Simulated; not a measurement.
# Cost against accuracy in the optics of GaN

Aim: to see which settings the spectrum of GaN depends on, and what each costs.

Program: an electronic-structure code. Level of theory: DFT, PBE, plane-wave PAW, default files, scalar-relativistic, independent-particle optical response without local fields. Results are calculated unless marked as measured.

This is a report of a sequence of runs, with most program output left out.

In doubt: masses and optical values from hybrid runs of this build are listed as unsure, which bears on optical spectra.

## Step 1: Starting point

The structure is cubic, space group F-43m (No. 216). The conventional cell has a = 4.507 Å, b = 4.507 Å, c = 4.507 Å, α = 90.00°, β = 90.00°, γ = 90.00°. Nearest to Ga lie 4 N at 1.95 Å. N has 4 Ga at 1.95 Å nearest. Farther neighbours and most contacts between anions are not listed.

Coordinates:

```cif
data_structure
_symmetry_space_group_name_H-M 'P 1'
_symmetry_Int_Tables_number 1
_cell_length_a 3.1869
_cell_length_b 3.1869
_cell_length_c 3.1869
_cell_angle_alpha 60.000
_cell_angle_beta 60.000
_cell_angle_gamma 60.000
_cell_volume 22.89
loop_
_atom_site_label
_atom_site_type_symbol
_atom_site_fract_x
_atom_site_fract_y
_atom_site_fract_z
_atom_site_occupancy
Ga1 Ga 0.00000 0.00000 0.00000 1
N2 N 0.25000 0.25000 0.25000 1
```

## Step 2: Spectrum

The spectrum is a sum over vertical transitions between filled and empty bands at the fixed density, so many empty bands are needed.

input.yaml

```yaml
crystal:
  lattice:
    - [0.0, 2.2535006075, 2.2535006075]
    - [2.2535006075, 0.0, 2.2535006075]
    - [2.2535006075, 2.2535006075, 0.0]
  atoms:
    - { symbol: Ga, position: [0.0, 0.0, 0.0] }
    - { symbol: "N", position: [0.25, 0.25, 0.25] }
kpoints:
  mp_grid: { grid: [9, 9, 9] }
scf:
  occupations: { method: fixed }
hamiltonian:
  xc: pbe
  pseudopotentials: { kind: paw }
output:
  optics:
    e_range: [0, 20]
    de: 0.05
    sigma: 0.1
    nscf_kmesh: { grid: [10, 10, 10] }
    bands: { spectra_wanted_up_to: 20 }
```

Launch:

```
> dft run input.yaml --threads 4 --pin off --max-ram 8192MiB --backend cpu --events-out ev --progress --plain --runs-dir out
```

The job ended after 3.1 s (4 threads of Intel Xeon Platinum 8488C (Sapphire Rapids), shared host; peak memory 0.67 GiB).

Read-outs, printed or worked out from the files:

- electronic dielectric constant ε∞, mean over x, y and z (by symmetry where fewer were run): 6.093
- absorption onset, first axis (α over 10⁴ cm⁻¹, or the direct gap if that lies higher): 1.742 eV
- main peak of Im epsilon, first axis: 9.017 eV
- photocurrent from vertical transitions in a film 500 nm thick on a perfect mirror (two passes), AM1.5G, no front reflection, all carriers collected: 20.79 mA/cm²
- least direct gap on the mesh: 1.717 eV
- bands summed: 23
- spectra valid up to: 31.15 eV
- program's estimate of the k-sum error in Im epsilon: 0.12 %
- electrons in the f-sum: 8.134

The Im ε, any direction has structure finer than the step of the table below, so its rows give means over 0.5 eV, whole bins alone (the curve runs from 0 to 20 eV). Peaks (eV: height): 7.25: 8.42, 9.00: 9.93, 11.40: 8.12.

Im ε, any direction against photon energy; means over each step:

photon energy (eV), Im ε, any direction and a bar:
```
      1.0       0.00 
      1.5       0.04 
      2.0       0.89 ###
      2.5       1.33 #####
      3.0       1.53 ######
      3.5       1.70 ######
      4.0       1.89 #######
      4.5       2.16 ########
      5.0       2.66 ##########
      5.5       4.15 ###############
      6.0       5.45 ####################
      6.5       8.01 #############################
      7.0       8.30 ##############################
      7.5       7.99 #############################
      8.0       5.22 ###################
      8.5       3.44 ############
      9.0       8.12 #############################
      9.5       7.51 ###########################
     10.0       6.11 ######################
     10.5       4.62 #################
     11.0       5.11 ##################
     11.5       7.24 ##########################
     12.0       5.09 ##################
     12.5       3.38 ############
     13.0       2.51 #########
     13.5       2.02 #######
     14.0       1.52 ######
     14.5       1.20 ####
     15.0       0.90 ###
     15.5       0.83 ###
     16.0       0.81 ###
     16.5       0.73 ###
     17.0       0.73 ###
     17.5       0.82 ###
     18.0       0.79 ###
     18.5       0.61 ##
     19.0       0.57 ##
     19.5       0.43 ##
```

## Step 3: Base functional on a coarse mesh, 9×9×9

To tell the functional's effect from that of the sum over k, the base functional is repeated as a sum at the points of a coarse mesh.

input.yaml, the sections that differ from step 2:

```yaml
kpoints:
  mp_grid: { grid: [7, 7, 7] }
scf:
  occupations: { method: fixed }
  n_extra_bands: 12
output:
  optics:
    e_range: [0, 12]
    de: 0.05
    sigma: 0.2
    nscf_kmesh: { grid: [9, 9, 9] }
    kdotp_interpolation: "off"
    bands: scf
# crystal, hamiltonian: as in step 2
```

The job ended after 1 s (4 threads; peak memory 0.42 GiB; 2.9 s of CPU time).

Read-outs, printed or worked out from the files:

| Item | Value |
| --- | --- |
| electronic dielectric constant ε∞, mean over x, y and z (by symmetry where fewer were run) | 6.168 |
| least direct gap on the mesh | 1.716 eV |
| bands summed | 21 |
| spectra valid up to | 29.44 eV |
| electrons in the f-sum | 7.800 |

The sum runs over mesh points 0.27 Å⁻¹ apart with no interpolation, so peaks are partly noise of the mesh and static values carry its error.

The runs together. The Im ε by photon energy; read off at these points:

| photon energy (eV) | base run | base functional on a coarse mesh, 9×9×9 |
| --- | --- | --- |
| 1.00 | 0 | 0 |
| 1.50 | 2.5e-4 | 0.775 |
| 2.00 | 0.944 | 0.333 |
| 2.50 | 1.33 | 0.246 |
| 3.00 | 1.53 | 2.11 |
| 3.50 | 1.70 | 1.45 |
| 4.00 | 1.89 | 0.956 |
| 4.50 | 2.16 | 2.23 |
| 5.00 | 2.63 | 2.92 |
| 5.50 | 4.06 | 2.75 |
| 6.00 | 5.04 | 6.36 |
| 6.50 | 8.29 | 11.3 |
| 7.00 | 8.29 | 9.67 |
| 7.25 | 8.42 | 6.70 |
| 7.50 | 8.13 | 6.58 |
| 8.00 | 5.23 | 5.85 |
| 8.50 | 3.21 | 3.61 |
| 9.00 | 9.93 | 10.7 |
| 9.50 | 7.45 | 6.00 |
| 10.00 | 6.11 | 7.87 |
| 10.50 | 4.48 | 4.16 |
| 11.00 | 4.97 | 4.32 |
| 11.40 | 8.12 | 8.35 |
| 11.50 | 7.78 | 7.54 |
| 12.00 | 5.08 | 5.09 |
| 12.50 | 3.35 | - |
| 13.00 | 2.49 | - |
| 13.50 | 2.00 | - |
| 14.00 | 1.47 | - |
| 14.50 | 1.21 | - |
| 15.00 | 0.891 | - |
| 15.50 | 0.827 | - |
| 16.00 | 0.811 | - |
| 16.50 | 0.733 | - |
| 17.00 | 0.717 | - |
| 17.50 | 0.823 | - |
| 18.00 | 0.816 | - |
| 18.50 | 0.608 | - |
| 19.00 | 0.586 | - |
| 19.50 | 0.427 | - |
| 20.00 | 0.380 | - |

ε∞ goes from 6.09 to 6.17 and the least direct gap stays at 1.72 eV, in 33 % of the base run's time. The lines are 0.2 eV wide here and 0.1 eV there, which moves peaks by itself. This run lacks the estimate for the higher bands; the summed bands alone gave 6.00 in the other.

## Step 4: Hybrid HSE06

A hybrid functional mixes in exact exchange, which opens the gap towards quasiparticle values at a higher cost.

This step: DFT, HSE06, plane-wave PAW, default files, scalar-relativistic, independent-particle optical response without local fields.

Changes to input.yaml since step 3:

```diff
@@ -14,3 +14,3 @@
 hamiltonian:
-  xc: pbe
+  xc: hse06
   pseudopotentials: { kind: paw }
@@ -22,3 +22,2 @@
     nscf_kmesh: { grid: [9, 9, 9] }
-    kdotp_interpolation: "off"
     bands: scf
```

Elapsed: 6.4 min, on 4 threads; peak memory 1.4 GiB; 24 min of CPU time.

This step gave:

| Property | Result |
| --- | --- |
| electronic dielectric constant ε∞, mean over x, y and z (by symmetry where fewer were run) | 4.727 |
| least direct gap on the mesh | 2.957 eV |
| spectra valid up to | 19.55 eV |
| electrons in the f-sum | 8.670 |

The sum runs over mesh points 0.27 Å⁻¹ apart with no interpolation, so peaks are partly noise of the mesh and static values carry its error.

The Im ε has structure finer than the step of the table below, so its rows give means over 0.25 eV, whole bins alone (the curve runs from 0 to 12 eV). Peaks (eV: height): yardstick 5.150: 4.13, 6.500: 11.3, 7.100: 10.6, 7.750: 8.66, 9.000: 10.7, 10.050: 7.92, 11.400: 8.35; hybrid HSE06 4.050: 2.86, 6.650: 3.27, 8.000: 8.90, 8.550: 9.52, 9.400: 8.44, 10.700: 9.10, 11.800: 6.74.

The runs together. Im ε against photon energy; means over each step:

| photon energy (eV) | yardstick | hybrid HSE06 |
| --- | --- | --- |
| 1.00 | 7.9e-5 | 0 |
| 1.25 | 0.0329 | 0 |
| 1.50 | 0.904 | 0 |
| 1.75 | 2.12 | 0 |
| 2.00 | 0.476 | 0 |
| 2.25 | 0.0128 | 4.8e-5 |
| 2.50 | 0.423 | 0.0181 |
| 2.75 | 3.11 | 0.450 |
| 3.00 | 2.21 | 0.965 |
| 3.25 | 0.994 | 0.198 |
| 3.50 | 1.46 | 0.00740 |
| 3.75 | 1.73 | 0.355 |
| 4.00 | 1.18 | 2.28 |
| 4.25 | 2.31 | 1.43 |
| 4.50 | 2.43 | 0.756 |
| 4.75 | 3.06 | 1.07 |
| 5.00 | 3.12 | 1.19 |
| 5.25 | 3.47 | 1.04 |
| 5.50 | 2.87 | 1.13 |
| 5.75 | 4.33 | 2.17 |
| 6.00 | 6.02 | 2.34 |
| 6.25 | 6.28 | 2.17 |
| 6.50 | 10.3 | 2.34 |
| 6.75 | 6.75 | 2.60 |
| 7.00 | 9.08 | 2.56 |
| 7.25 | 7.08 | 4.06 |
| 7.50 | 6.57 | 5.61 |
| 7.75 | 8.39 | 6.33 |
| 8.00 | 5.84 | 8.29 |
| 8.25 | 2.98 | 6.45 |
| 8.50 | 3.42 | 8.87 |
| 8.75 | 5.21 | 6.25 |
| 9.00 | 10.00 | 5.14 |
| 9.25 | 8.58 | 6.03 |
| 9.50 | 6.10 | 6.96 |
| 9.75 | 5.47 | 3.04 |
| 10.00 | 7.57 | 3.13 |
| 10.25 | 5.86 | 2.63 |
| 10.50 | 4.31 | 6.16 |
| 10.75 | 4.66 | 8.71 |
| 11.00 | 4.50 | 6.71 |
| 11.25 | 6.92 | 5.37 |
| 11.50 | 7.36 | 4.99 |
| 11.75 | 5.09 | 6.50 |

Against “base functional on a coarse mesh, 9×9×9”: ε∞ goes from 6.17 to 4.73 and the least direct gap goes from 1.72 to 2.96 eV, at 379 times that run's time.

## Step 5: Functional LDA

The cell stays as it is, so only the potential changes with the functional.

This step: DFT, LDA, plane-wave PAW, default files, scalar-relativistic, independent-particle optical response without local fields.

input.yaml

```yaml
crystal:
  lattice:
    - [0.0, 2.2535006075, 2.2535006075]
    - [2.2535006075, 0.0, 2.2535006075]
    - [2.2535006075, 2.2535006075, 0.0]
  atoms:
    - { symbol: Ga, position: [0.0, 0.0, 0.0] }
    - { symbol: "N", position: [0.25, 0.25, 0.25] }
kpoints:
  mp_grid: { grid: [9, 9, 9] }
scf:
  occupations: { method: fixed }
hamiltonian:
  xc: lda
  pseudopotentials: { kind: paw }
output:
  optics:
    e_range: [0, 20]
    de: 0.05
    sigma: 0.1
    nscf_kmesh: { grid: [10, 10, 10] }
    bands: { spectra_wanted_up_to: 20 }
```

Run time: 3.1 s. Hardware: 4 threads; peak memory 0.66 GiB.

This step gave:

* electronic dielectric constant ε∞, mean over x, y and z (by symmetry where fewer were run): 6.192
* absorption onset, first axis (α over 10⁴ cm⁻¹, or the direct gap if that lies higher): 1.758 eV
* main peak of Im epsilon, first axis: 8.858 eV
* photocurrent from vertical transitions in a film 500 nm thick on a perfect mirror (two passes), AM1.5G, no front reflection, all carriers collected: 20.38 mA/cm²
* least direct gap on the mesh: 1.732 eV
* bands summed: 23
* spectra valid up to: 31.03 eV
* electrons in the f-sum: 8.137

The Im ε has structure finer than the step of the table below, so its rows give means over 0.5 eV, whole bins alone (the curve runs from 0 to 20 eV). Peaks (eV: height): base run 7.25: 8.42, 9.00: 9.93, 11.40: 8.12; functional LDA 7.20: 8.80, 8.85: 10.4, 11.25: 8.16.

The runs together. Im ε against photon energy; means over each step:

| photon energy (eV) | base run | functional LDA |
| --- | --- | --- |
| 1.0 | 0 | 0 |
| 1.5 | 0.0409 | 0.0315 |
| 2.0 | 0.885 | 0.860 |
| 2.5 | 1.33 | 1.33 |
| 3.0 | 1.53 | 1.54 |
| 3.5 | 1.70 | 1.72 |
| 4.0 | 1.89 | 1.93 |
| 4.5 | 2.16 | 2.24 |
| 5.0 | 2.66 | 2.83 |
| 5.5 | 4.15 | 4.60 |
| 6.0 | 5.45 | 5.80 |
| 6.5 | 8.01 | 8.35 |
| 7.0 | 8.30 | 8.66 |
| 7.5 | 7.99 | 8.05 |
| 8.0 | 5.22 | 4.64 |
| 8.5 | 3.44 | 4.37 |
| 9.0 | 8.12 | 8.95 |
| 9.5 | 7.51 | 7.30 |
| 10.0 | 6.11 | 5.45 |
| 10.5 | 4.62 | 5.09 |
| 11.0 | 5.11 | 5.94 |
| 11.5 | 7.24 | 6.77 |
| 12.0 | 5.09 | 4.56 |
| 12.5 | 3.38 | 3.12 |
| 13.0 | 2.51 | 2.31 |
| 13.5 | 2.02 | 1.92 |
| 14.0 | 1.52 | 1.42 |
| 14.5 | 1.20 | 1.13 |
| 15.0 | 0.905 | 0.855 |
| 15.5 | 0.832 | 0.837 |
| 16.0 | 0.814 | 0.787 |
| 16.5 | 0.731 | 0.707 |
| 17.0 | 0.726 | 0.750 |
| 17.5 | 0.818 | 0.760 |
| 18.0 | 0.785 | 0.731 |
| 18.5 | 0.615 | 0.618 |
| 19.0 | 0.573 | 0.566 |
| 19.5 | 0.434 | 0.434 |

ε∞ goes from 6.09 to 6.19, the least direct gap goes from 1.72 to 1.73 eV, the onset goes from 1.74 to 1.76 eV and the main peak goes from 9.02 to 8.86 eV, at about the same cost.

## Step 6: Functional r2SCAN

r2SCAN is a meta-GGA; through the kinetic-energy density it tends to open gaps somewhat over a GGA.

This step: DFT, r2SCAN, plane-wave PAW, default files, scalar-relativistic, independent-particle optical response without local fields.

Changes to input.yaml since step 5:

```diff
@@ -13,3 +13,3 @@
 hamiltonian:
-  xc: lda
+  xc: r2scan
   pseudopotentials: { kind: paw }
```

Elapsed: 4.3 s, on 4 threads; peak memory 0.73 GiB.

Read-outs, printed or worked out from the files:

* electronic dielectric constant ε∞, mean over x, y and z (by symmetry where fewer were run): 5.475
* absorption onset, first axis (α over 10⁴ cm⁻¹, or the direct gap if that lies higher): 2.148 eV
* main peak of Im epsilon, first axis: 9.701 eV
* photocurrent from vertical transitions in a film 500 nm thick on a perfect mirror (two passes), AM1.5G, no front reflection, all carriers collected: 11.26 mA/cm²
* least direct gap on the mesh: 2.127 eV
* spectra valid up to: 32.49 eV
* electrons in the f-sum: 8.470

The Im ε has structure finer than the step of the table below, so its rows give means over 0.5 eV, whole bins alone (the curve runs from 0 to 20 eV). Peaks (eV: height): base run 7.25: 8.42, 9.00: 9.93, 11.40: 8.12; functional r2SCAN 7.80: 7.80, 9.70: 8.88, 12.10: 7.60.

The runs together. Table of Im ε by photon energy; means over each step:

| photon energy (eV) | base run | functional r2SCAN |
| --- | --- | --- |
| 1.0 | 0 | 0 |
| 1.5 | 0.0409 | 0 |
| 2.0 | 0.885 | 0.105 |
| 2.5 | 1.33 | 0.854 |
| 3.0 | 1.53 | 1.18 |
| 3.5 | 1.70 | 1.36 |
| 4.0 | 1.89 | 1.52 |
| 4.5 | 2.16 | 1.69 |
| 5.0 | 2.66 | 1.93 |
| 5.5 | 4.15 | 2.35 |
| 6.0 | 5.45 | 3.51 |
| 6.5 | 8.01 | 5.04 |
| 7.0 | 8.30 | 7.40 |
| 7.5 | 7.99 | 7.68 |
| 8.0 | 5.22 | 7.56 |
| 8.5 | 3.44 | 5.53 |
| 9.0 | 8.12 | 3.13 |
| 9.5 | 7.51 | 5.87 |
| 10.0 | 6.11 | 7.47 |
| 10.5 | 4.62 | 6.83 |
| 11.0 | 5.11 | 4.48 |
| 11.5 | 7.24 | 4.51 |
| 12.0 | 5.09 | 6.34 |
| 12.5 | 3.38 | 5.85 |
| 13.0 | 2.51 | 3.95 |
| 13.5 | 2.02 | 2.77 |
| 14.0 | 1.52 | 2.14 |
| 14.5 | 1.20 | 1.79 |
| 15.0 | 0.905 | 1.29 |
| 15.5 | 0.832 | 1.10 |
| 16.0 | 0.814 | 0.860 |
| 16.5 | 0.731 | 0.828 |
| 17.0 | 0.726 | 0.758 |
| 17.5 | 0.818 | 0.696 |
| 18.0 | 0.785 | 0.735 |
| 18.5 | 0.615 | 0.810 |
| 19.0 | 0.573 | 0.740 |
| 19.5 | 0.434 | 0.586 |

ε∞ goes from 6.09 to 5.47, the least direct gap goes from 1.72 to 2.13 eV, the onset goes from 1.74 to 2.15 eV and the main peak goes from 9.02 to 9.70 eV, at 1.4 times the base run's time.

## Step 7: Static response with local fields, r2SCAN

A static field by perturbation theory: the induced potential is included, and the Born charges come with it.

This step: DFT, r2SCAN, plane-wave PAW, default files, scalar-relativistic, static field response by perturbation theory with local fields.

input.yaml, the sections that differ from step 6:

```yaml
dielectric: {}
# crystal, kpoints, scf, hamiltonian: as in step 6
# output: removed
```

It took 14 s on 4 threads; peak memory 0.8 GiB.

Read-outs, printed or worked out from the files:

```
electronic dielectric constant ε∞, mean over x, y and z (by symmetry where fewer were run) : 5.535
```

ε∞ with local fields:

```
5.53 0.00 0.00
0.00 5.53 0.00
0.00 0.00 5.53
```

Diagonal elements. Born, by row:

| atom | Z*xx (e) | Z*yy (e) | Z*zz (e) |
| --- | --- | --- | --- |
| Ga1 | 2.677 | 2.677 | 2.677 |
| N2 | -2.677 | -2.677 | -2.677 |

The ε∞ with local fields is isotropic, 5.53.

## Step 8: Runs side by side

Missteps, static runs and runs along another axis are left out of this table.

Times are for 4 threads of Intel Xeon Platinum 8488C (Sapphire Rapids), shared host. The series side by side:

| no. | run | least direct gap on the mesh (eV) | electronic dielectric constant ε∞, mean over x, y and z (by symmetry where fewer were run) | time | memory (GiB) |
| --- | --- | --- | --- | --- | --- |
| 1 | spectrum | 1.717 | 6.093 | 3.1 s | 0.67 |
| 2 | base functional on a coarse mesh, 9×9×9 (k not converged) | 1.716 | 6.168 | 1 s | 0.42 |
| 3 | hybrid HSE06 (k not converged) | 2.957 | 4.727 | 6.4 min | 1.4 |
| 4 | functional LDA | 1.732 | 6.192 | 3.1 s | 0.66 |
| 5 | functional r2SCAN | 2.127 | 5.475 | 4.3 s | 0.73 |

## Step 9: Results

| Quantity | Value |
| --- | --- |
| electronic dielectric constant ε∞, mean over x, y and z (by symmetry where fewer were run) (independent particles) | 6.09 |
| absorption onset, first axis (α over 10⁴ cm⁻¹, or the direct gap if that lies higher) | 1.74 eV |
| main peak of Im epsilon, first axis | 9.02 eV |
| photocurrent from vertical transitions in a film 500 nm thick on a perfect mirror (two passes), AM1.5G, no front reflection, all carriers collected | 20.8 mA/cm² |
| electronic dielectric constant ε∞, mean over x, y and z (by symmetry where fewer were run) (static response with local fields, r2SCAN) | 5.53 |

ε∞ moves most in “hybrid HSE06, against base functional on a coarse mesh, 9×9×9” (-23 %), “functional r2SCAN” (-10 %) and “functional LDA” (+2 %). The absorption coefficient passes 10⁴ cm⁻¹ at 1.74 eV, inside the visible range. Across the runs of step 8 the least direct gap on the mesh runs from 1.72 eV (base functional on a coarse mesh, 9×9×9 (k not converged)) to 2.96 eV (hybrid HSE06 (k not converged)), while the wall time spans a factor of 379. In the base spectrum excitons and phonon-assisted transitions are missing, and so are local fields; PBE gaps are as a rule too small, which pulls the onset down and ε∞ up. In the base run ε includes the program's bounded estimate of what the bands above those summed add.

[Logs are printed without paths, hosts, clocks, repeated set-up lines and the standing remarks that a program may print on its own settings, such as how far it seeks lower states.]

[Hosts, paths, dates, database ids (printed as entryN), source tags and the programs' standing remarks are cut or masked in the printed files.]
